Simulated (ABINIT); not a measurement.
# SnS2 (Berndtite-2T): a self-consistent loop beyond G0W0, cycle by cycle, part 2 of 3

Wanted: G0W0 and self-consistent gaps of SnS2 (Berndtite-2T), with the cost of the cycles.

ABINIT 10.8.3; PBEsol and many-body steps on it, plane waves. Known limits of the many-body steps: not at the basis limit; no spin-orbit coupling; coarse k mesh.

So far. Step 4 (G0W0): The gap on the mesh goes from 1.82 eV to 2.82 eV, a correction of +1.00 eV. Step 5 (evGW0, cycle 1): Against G0W0 in ABINIT (3×3×2 mesh, 220 bands, screening to 179.6 eV, Godby-Needs plasmon pole), the gap moves by +0.286 eV. This first cycle still uses the starting levels; it takes the full correction, at all points of the mesh, and its linearised value is 2.821 eV.

The database entry behind the starting cell differs from later determinations by our own check (c about 0.5 % short), so it need not match the best structure at ambient conditions.

### Step 6. evGW0, cycle 2

Level of this step: evGW0 on PBEsol, plane waves, norm-conserving pseudopotentials (ABINIT).

The corrected levels of the last cycle go back in.

run.abi reads:

```
acell 3*1.0 Angstrom
rprim 
  3.639000000016 -0.000000000004 0.000000000000
  -1.819500000005 3.151466444388 0.000000000000
  0.000000000000 0.000000000000 5.868000000000
ntypat 2
znucl 50 16
natom 3
typat 1 2 2
xred 
  0.000000000000 0.000000000000 0.000000000000
  0.333333333333 0.666666666667 0.250000000000
  0.666666666667 0.333333333333 0.750000000000
pp_dirpath "pseudos"
pseudos "Sn.upf, S.upf"
ecut 38
ngkpt 3 3 2
nshiftk 1
shiftk 0 0 0
kptopt 1
chksymbreak 0
istwfk *1
occopt 1
irdwfk 1
optdriver 4
nband 220
gwcalctyp 10
ecutsigx 38
symsigma 1
nkptgw 6
kptgw 
  0.0000000000 0.0000000000 0.0000000000
  0.3333333333 0.0000000000 0.0000000000
  0.3333333333 0.3333333333 0.0000000000
  0.0000000000 0.0000000000 0.5000000000
  0.3333333333 0.0000000000 0.5000000000
  0.3333333333 0.3333333333 0.5000000000
bdgw 
  12 21
  12 21
  12 21
  12 21
  12 21
  12 21
ecuteps 6.6
irdscr 1
ppmodel 1
irdqps 1
indata_prefix "in"
outdata_prefix "out"
tmpdata_prefix "tmp"
```

Command:

```bash
OMP_NUM_THREADS=1 mpirun -n 4 abinit run.abi > log
```

The log of the run:

```text
.Version 10.8.3 of ABINIT. v10.8.2 released Aug 2026.

 Symmetries : space group P-3 m 1 (#164); Bravais hP (primitive hexag.)
[... echo of the input left out ...]
== DATASET  1 ==================================================================
-   mpi_nproc: 4, omp_nthreads: 1 (-1 if OMP is not activated)

--- !DatasetInfo
iteration_state: {dtset: 1, }
dimensions: {natom: 3, nkpt: 6, mband: 220, nsppol: 1, nspinor: 1, nspden: 1, mpw: 5155, }
cutoff_energies: {ecut:  38.0, pawecutdg:  -1.0, }
[...]
.  kptgw no:  4; Maximum DeltaE = (   0.073  -0.000) for band index:  7
.  kptgw no:  5; Maximum DeltaE = (  -0.074   0.000) for band index: 10
.  kptgw no:  6; Maximum DeltaE = (   0.071   0.000) for band index:  7

== END DATASET(S) ==============================================================
================================================================================

 -outvars: echo values of variables after computation  --------
           etotal      0.0000000000E+00
            nband         220
             nkpt           6
          spgroup         164
 [... the other variables as echoed above ...]

 Calculation completed.
```

Elapsed: 3.2 min, on 4 MPI ranks of Arm Neoverse V1, shared host; peak memory 1.3 GiB.

Numbers from this step:

| Item | Value |
| --- | --- |
| quasiparticle gap on the mesh | 2.925 eV |
| gap of the density functional on the mesh | 1.819 eV |
| k of the valence top | 0, 0, 0 |
| k of the conduction bottom | 0.3333, 0, 0.5 |
| least direct quasiparticle gap on the computed points | 3.005 eV |

Against the cycle before, the gap moves by −0.182 eV.

### Step 7. evGW0, cycle 3

run.abi is that of step 6.

The log of the run:

```text
.Version 10.8.3 of ABINIT. v10.8.2 released Aug 2026.

 Symmetries : space group P-3 m 1 (#164); Bravais hP (primitive hexag.)
[... echo of the input left out ...]
== DATASET  1 ==================================================================
-   mpi_nproc: 4, omp_nthreads: 1 (-1 if OMP is not activated)

--- !DatasetInfo
iteration_state: {dtset: 1, }
dimensions: {natom: 3, nkpt: 6, mband: 220, nsppol: 1, nspinor: 1, nspden: 1, mpw: 5155, }
cutoff_energies: {ecut:  38.0, pawecutdg:  -1.0, }
[...]
.  kptgw no:  4; Maximum DeltaE = (  -0.009  -0.000) for band index:  7
.  kptgw no:  5; Maximum DeltaE = (   0.023   0.008) for band index:  1
.  kptgw no:  6; Maximum DeltaE = (   0.009   0.000) for band index:  1

== END DATASET(S) ==============================================================
================================================================================

 -outvars: echo values of variables after computation  --------
           etotal      0.0000000000E+00
            nband         220
             nkpt           6
          spgroup         164
 [... the other variables as echoed above ...]

 Calculation completed.
```

It took 3.2 min on 4 MPI ranks; peak memory 1.3 GiB; 13 min of CPU time.

This step gave:

```yaml
quasiparticle_gap_on_the_mesh: 2.951 eV
gap_of_the_density_functional_on_the_mesh: 1.819 eV
k_of_the_valence_top: 0, 0, 0
k_of_the_conduction_bottom: 0.3333, 0, 0.5
least_direct_quasiparticle_gap_on_the_computed_points: 3.029 eV
```

Against the cycle before, the gap moves by +0.026 eV.

### Step 8. evGW0, cycle 4

run.abi is that of step 7.

The log of the run:

```text
.Version 10.8.3 of ABINIT. v10.8.2 released Aug 2026.

 Symmetries : space group P-3 m 1 (#164); Bravais hP (primitive hexag.)
[... echo of the input left out ...]
== DATASET  1 ==================================================================
-   mpi_nproc: 4, omp_nthreads: 1 (-1 if OMP is not activated)

--- !DatasetInfo
iteration_state: {dtset: 1, }
dimensions: {natom: 3, nkpt: 6, mband: 220, nsppol: 1, nspinor: 1, nspden: 1, mpw: 5155, }
cutoff_energies: {ecut:  38.0, pawecutdg:  -1.0, }
[...]
.  kptgw no:  4; Maximum DeltaE = (   0.001  -0.000) for band index:  7
.  kptgw no:  5; Maximum DeltaE = (  -0.007   0.009) for band index:  1
.  kptgw no:  6; Maximum DeltaE = (  -0.001   0.000) for band index:  1

== END DATASET(S) ==============================================================
================================================================================

 -outvars: echo values of variables after computation  --------
           etotal      0.0000000000E+00
            nband         220
             nkpt           6
          spgroup         164
 [... the other variables as echoed above ...]

 Calculation completed.
```

Wall time 3.2 min (4 MPI ranks); peak memory 1.3 GiB; 13 min of CPU time.

This step gave:

| Property | Result |
| --- | --- |
| quasiparticle gap on the mesh | 2.947 eV |
| gap of the density functional on the mesh | 1.819 eV |
| k of the valence top | 0, 0, 0 |
| k of the conduction bottom | 0.3333, 0, 0.5 |
| least direct quasiparticle gap on the computed points | 3.026 eV |

Against the cycle before, the gap moves by −0.004 eV.

### Step 9. Screening, 3×3×2 mesh, 220 bands, screening to 179.6 eV

This step: RPA screening on PBEsol, plane waves, norm-conserving pseudopotentials.

run.abi reads:

```
acell 3*1.0 Angstrom
rprim 
  3.639000000016 -0.000000000004 0.000000000000
  -1.819500000005 3.151466444388 0.000000000000
  0.000000000000 0.000000000000 5.868000000000
ntypat 2
znucl 50 16
natom 3
typat 1 2 2
xred 
  0.000000000000 0.000000000000 0.000000000000
  0.333333333333 0.666666666667 0.250000000000
  0.666666666667 0.333333333333 0.750000000000
pp_dirpath "pseudos"
pseudos "Sn.upf, S.upf"
ecut 38
ngkpt 3 3 2
nshiftk 1
shiftk 0 0 0
kptopt 1
chksymbreak 0
istwfk *1
occopt 1
irdwfk 1
optdriver 3
nband 220
ecuteps 6.6
inclvkb 2
awtr 1
symchi 1
gwcalctyp 10
mbpt_sciss 1.140 eV
nqptdm 1
qptdm 
  0 0 0
indata_prefix "in"
outdata_prefix "out"
tmpdata_prefix "tmp"
```

The log of the run:

```text
.Version 10.8.3 of ABINIT. v10.8.2 released Aug 2026.

 Symmetries : space group P-3 m 1 (#164); Bravais hP (primitive hexag.)
[... echo of the input left out ...]
== DATASET  1 ==================================================================
-   mpi_nproc: 4, omp_nthreads: 1 (-1 if OMP is not activated)

--- !DatasetInfo
iteration_state: {dtset: 1, }
dimensions: {natom: 3, nkpt: 6, mband: 220, nsppol: 1, nspinor: 1, nspden: 1, mpw: 5155, }
cutoff_energies: {ecut:  38.0, pawecutdg:  -1.0, }
electrons: {nelect:   3.40000000E+01, charge:   0.00000000E+00, occopt:   1.00000000E+00, tsmear:   1.00000000E-02, }

 SCREENING: Calculation of the susceptibility and dielectric matrices

 Based on a program developped by R.W. Godby, V. Olevano, G. Onida, and L. Reining.
 Incorporated in ABINIT by V. Olevano, G.-M. Rignanese, and M. Torrent.
.Using double precision arithmetic ; gwpc =  8

[... cell and pseudopotentials left out ...]
--------------------------------------------------------------------------------

 ==== K-mesh for the wavefunctions ====
 Number of points in the irreducible wedge :     6
[... list of points left out ...]
 Together with 12 symmetry operations and time-reversal symmetry
 yields    18 points in the full Brillouin Zone.

 ==== Q-mesh for the screening function ====
 Number of points in the irreducible wedge :     6
[... list of points left out ...]
 Together with 12 symmetry operations and time-reversal symmetry
 yields    18 points in the full Brillouin Zone.

 setmesh: FFT mesh size selected  =    24x   24x   45
          total number of points  =        25920

 vcoul_init : cutoff-mode = AUXILIARY_FUNCTION
 q-points for optical limit:   1
     1)      0.000010    0.000020    0.000030

 Dielectric matrix will be calculated only for some
 selected q points provided by the user through the input variables
 nqptdm and qptdm

- screening: taking advantage of time-reversal symmetry
- Maximum band index for partially occupied states nbvw = 17
- Remaining bands to be divided among processors   nbcw = 203
- Number of bands treated by each node ~50

 rdqps: reading QP wavefunctions of the previous step
        looking for file in_QPS
 file not found, 1st iteration initialized with KS eigenelements

 screening : performing a first self-consistency
 update of the energies in W by a scissor operator
 applying a scissor operator of [eV] :   1.140

 Number of electrons calculated from density =   34.0000; Expected =   34.0000
 average of density, n =  0.074868
 r_s =    1.4719
 omega_plasma =   26.3939 [eV]

 calculating chi0 at frequencies [eV] :
  1    0.000000E+00    0.000000E+00
  2    0.000000E+00    2.639395E+01

--------------------------------------------------------------------------------
  q-point number  1        q = ( 0.000000, 0.000000, 0.000000) [r.l.u.]
--------------------------------------------------------------------------------
[... chi0 elements left out ...]
 For q-point:  0.000010 0.000020 0.000030
  dielectric constant =   9.5400
  dielectric constant without local fields =  10.8964

  Average fulfillment of the sum rule on Im[epsilon] for q-point    1 :     80.67  [%]
[... wings left out ...]
== END DATASET(S) ==============================================================
================================================================================

 -outvars: echo values of variables after computation  --------
           etotal      0.0000000000E+00
            nband         220
             nkpt           6
          spgroup         164
 [... the other variables as echoed above ...]

 Calculation completed.
```

Run time: 18 s. Hardware: 4 MPI ranks; peak memory 1.1 GiB.

Numbers from this step:

* ε∞ with local fields, on this mesh, along the program's q direction: 9.54
* the same without local fields: 10.90
* plasma frequency: 26.39 eV
* plane waves in the screening matrix: 373

This screening uses the functional's bands under a rigid shift, the mean opening of the cycle before.

### Step 10. Screening, 3×3×2 mesh, 220 bands, screening to 179.6 eV

This step: RPA screening on PBEsol from quasiparticle energies, plane waves, norm-conserving pseudopotentials.

run.abi, as its differences from that of step 9:

```diff
@@ -30,7 +30,11 @@
 symchi 1
+irdqps 1
 gwcalctyp 10
-mbpt_sciss 1.140 eV
-nqptdm 1
+nqptdm 5
 qptdm 
-  0 0 0
+  0.3333333333 0.0000000000 0.0000000000
+  0.3333333333 0.3333333333 0.0000000000
+  0.0000000000 0.0000000000 0.5000000000
+  0.3333333333 0.0000000000 0.5000000000
+  0.3333333333 0.3333333333 0.5000000000
 indata_prefix "in"
```

mrgscr.stdin reads:

```
2
merged
q0_SCR
out_SCR
1
```

Command:

```bash
OMP_NUM_THREADS=1 mpirun -n 4 abinit run.abi > log; mrgscr < mrgscr.stdin
```

The log of the run:

```text
.Version 10.8.3 of ABINIT. v10.8.2 released Aug 2026.

 Symmetries : space group P-3 m 1 (#164); Bravais hP (primitive hexag.)
[... echo of the input left out ...]
== DATASET  1 ==================================================================
-   mpi_nproc: 4, omp_nthreads: 1 (-1 if OMP is not activated)

--- !DatasetInfo
iteration_state: {dtset: 1, }
dimensions: {natom: 3, nkpt: 6, mband: 220, nsppol: 1, nspinor: 1, nspden: 1, mpw: 5155, }
cutoff_energies: {ecut:  38.0, pawecutdg:  -1.0, }
[...]
q-point number  1        q = ( 0.333333, 0.000000, 0.000000) [r.l.u.]
--------------------------------------------------------------------------------
[... chi0 elements left out ...]
  Average fulfillment of the sum rule on Im[epsilon] for q-point    2 :     83.61  [%]

--------------------------------------------------------------------------------
  q-point number  2        q = ( 0.333333, 0.333333, 0.000000) [r.l.u.]
--------------------------------------------------------------------------------
[... chi0 elements left out ...]
  Average fulfillment of the sum rule on Im[epsilon] for q-point    3 :     81.35  [%]

 [... 3 further q-points ...]
```

Elapsed: 38 s, on 4 MPI ranks; peak memory 1.1 GiB.

Numbers from this step:

| Quantity | Value |
| --- | --- |
| plasma frequency | 26.39 eV |
| plane waves in the screening matrix | 373 |

This screening reads the quasiparticle levels of the cycle before.

### Step 11. evGW, cycle 1

This step: evGW on PBEsol, plane waves, norm-conserving pseudopotentials.

run.abi, as its differences from that of step 10:

```diff
@@ -24,12 +24,10 @@
 irdwfk 1
-optdriver 3
+optdriver 4
 nband 220
-ecuteps 6.6
-inclvkb 2
-awtr 1
-symchi 1
-irdqps 1
 gwcalctyp 10
-nqptdm 5
-qptdm 
+ecutsigx 38
+symsigma 1
+nkptgw 6
+kptgw 
+  0.0000000000 0.0000000000 0.0000000000
   0.3333333333 0.0000000000 0.0000000000
@@ -39,2 +37,13 @@
   0.3333333333 0.3333333333 0.5000000000
+bdgw 
+  12 21
+  12 21
+  12 21
+  12 21
+  12 21
+  12 21
+ecuteps 6.6
+irdscr 1
+ppmodel 1
+irdqps 1
 indata_prefix "in"
```

Command:

```bash
OMP_NUM_THREADS=1 mpirun -n 4 abinit run.abi > log
```

The log of the run:

```text
.Version 10.8.3 of ABINIT. v10.8.2 released Aug 2026.

 Symmetries : space group P-3 m 1 (#164); Bravais hP (primitive hexag.)
[... echo of the input left out ...]
== DATASET  1 ==================================================================
-   mpi_nproc: 4, omp_nthreads: 1 (-1 if OMP is not activated)

--- !DatasetInfo
iteration_state: {dtset: 1, }
dimensions: {natom: 3, nkpt: 6, mband: 220, nsppol: 1, nspinor: 1, nspden: 1, mpw: 5155, }
cutoff_energies: {ecut:  38.0, pawecutdg:  -1.0, }
[...]
.  kptgw no:  4; Maximum DeltaE = (   0.101   0.002) for band index:  1
.  kptgw no:  5; Maximum DeltaE = (   0.129  -0.002) for band index:  1
.  kptgw no:  6; Maximum DeltaE = (  -0.142   0.011) for band index:  3

== END DATASET(S) ==============================================================
================================================================================

 -outvars: echo values of variables after computation  --------
           etotal      0.0000000000E+00
            nband         220
             nkpt           6
          spgroup         164
 [... the other variables as echoed above ...]

 Calculation completed.
```

It took 3.2 min on 4 MPI ranks; peak memory 1.3 GiB; 13 min of CPU time.

This step gave:

```yaml
quasiparticle_gap_on_the_mesh: 3.110 eV
gap_of_the_density_functional_on_the_mesh: 1.819 eV
k_of_the_valence_top: 0, 0, 0
k_of_the_conduction_bottom: 0.3333, 0, 0.5
least_direct_quasiparticle_gap_on_the_computed_points: 3.193 eV
```

Against G0W0 in ABINIT (3×3×2 mesh, 220 bands, screening to 179.6 eV, Godby-Needs plasmon pole), the gap moves by +0.289 eV.

### Step 12. Screening, 3×3×2 mesh, 220 bands, screening to 179.6 eV

This step: RPA screening on PBEsol, plane waves, norm-conserving pseudopotentials.

run.abi reads:

```
acell 3*1.0 Angstrom
rprim 
  3.639000000016 -0.000000000004 0.000000000000
  -1.819500000005 3.151466444388 0.000000000000
  0.000000000000 0.000000000000 5.868000000000
ntypat 2
znucl 50 16
natom 3
typat 1 2 2
xred 
  0.000000000000 0.000000000000 0.000000000000
  0.333333333333 0.666666666667 0.250000000000
  0.666666666667 0.333333333333 0.750000000000
pp_dirpath "pseudos"
pseudos "Sn.upf, S.upf"
ecut 38
ngkpt 3 3 2
nshiftk 1
shiftk 0 0 0
kptopt 1
chksymbreak 0
istwfk *1
occopt 1
irdwfk 1
optdriver 3
nband 220
ecuteps 6.6
inclvkb 2
awtr 1
symchi 1
gwcalctyp 10
mbpt_sciss 1.310 eV
nqptdm 1
qptdm 
  0 0 0
indata_prefix "in"
outdata_prefix "out"
tmpdata_prefix "tmp"
```

The log of the run:

```text
.Version 10.8.3 of ABINIT. v10.8.2 released Aug 2026.

 Symmetries : space group P-3 m 1 (#164); Bravais hP (primitive hexag.)
[... echo of the input left out ...]
== DATASET  1 ==================================================================
-   mpi_nproc: 4, omp_nthreads: 1 (-1 if OMP is not activated)

--- !DatasetInfo
iteration_state: {dtset: 1, }
dimensions: {natom: 3, nkpt: 6, mband: 220, nsppol: 1, nspinor: 1, nspden: 1, mpw: 5155, }
cutoff_energies: {ecut:  38.0, pawecutdg:  -1.0, }
[...]
[... chi0 elements left out ...]
 For q-point:  0.000010 0.000020 0.000030
  dielectric constant =   9.2851
  dielectric constant without local fields =  10.5863

  Average fulfillment of the sum rule on Im[epsilon] for q-point    1 :     81.06  [%]
[... wings left out ...]
== END DATASET(S) ==============================================================
================================================================================

 -outvars: echo values of variables after computation  --------
           etotal      0.0000000000E+00
            nband         220
             nkpt           6
          spgroup         164
 [... the other variables as echoed above ...]

 Calculation completed.
```

Wall time 18 s (4 MPI ranks); peak memory 1.1 GiB.

Numbers from this step:

| Quantity | Value |
| --- | --- |
| ε∞ with local fields, on this mesh, along the program's q direction | 9.285 |
| the same without local fields | 10.59 |
| plasma frequency | 26.39 eV |
| plane waves in the screening matrix | 373 |

This screening uses the functional's bands under a rigid shift, the mean opening of the cycle before.

(Part 2 of 3 ends here.)

[Paths, hosts, dates, memory and timing lines, banners, echoed tables and standing remarks are left out of the program output.]

[Logs are printed without paths, hosts, clocks, repeated set-up lines and the standing remarks that a program may print on its own settings, such as how far it seeks lower states.]

[Runs of the session that timed out or met a known fault of the program may be left out.]

[Hosts, paths, dates, database ids (printed as entryN), source tags and the programs' standing remarks are cut or masked in the printed files.]

[G0W0 gaps are taken among the corrected bands and points alone; a level outside them can change the order at an edge.]

[Where the unnamed code stands beside ABINIT at settings called matched, ABINIT's density can come from a denser mesh and the files from another edition; pairs whose starting gaps differed by over 0.03 eV were left out, so agreement reads better than it is.]
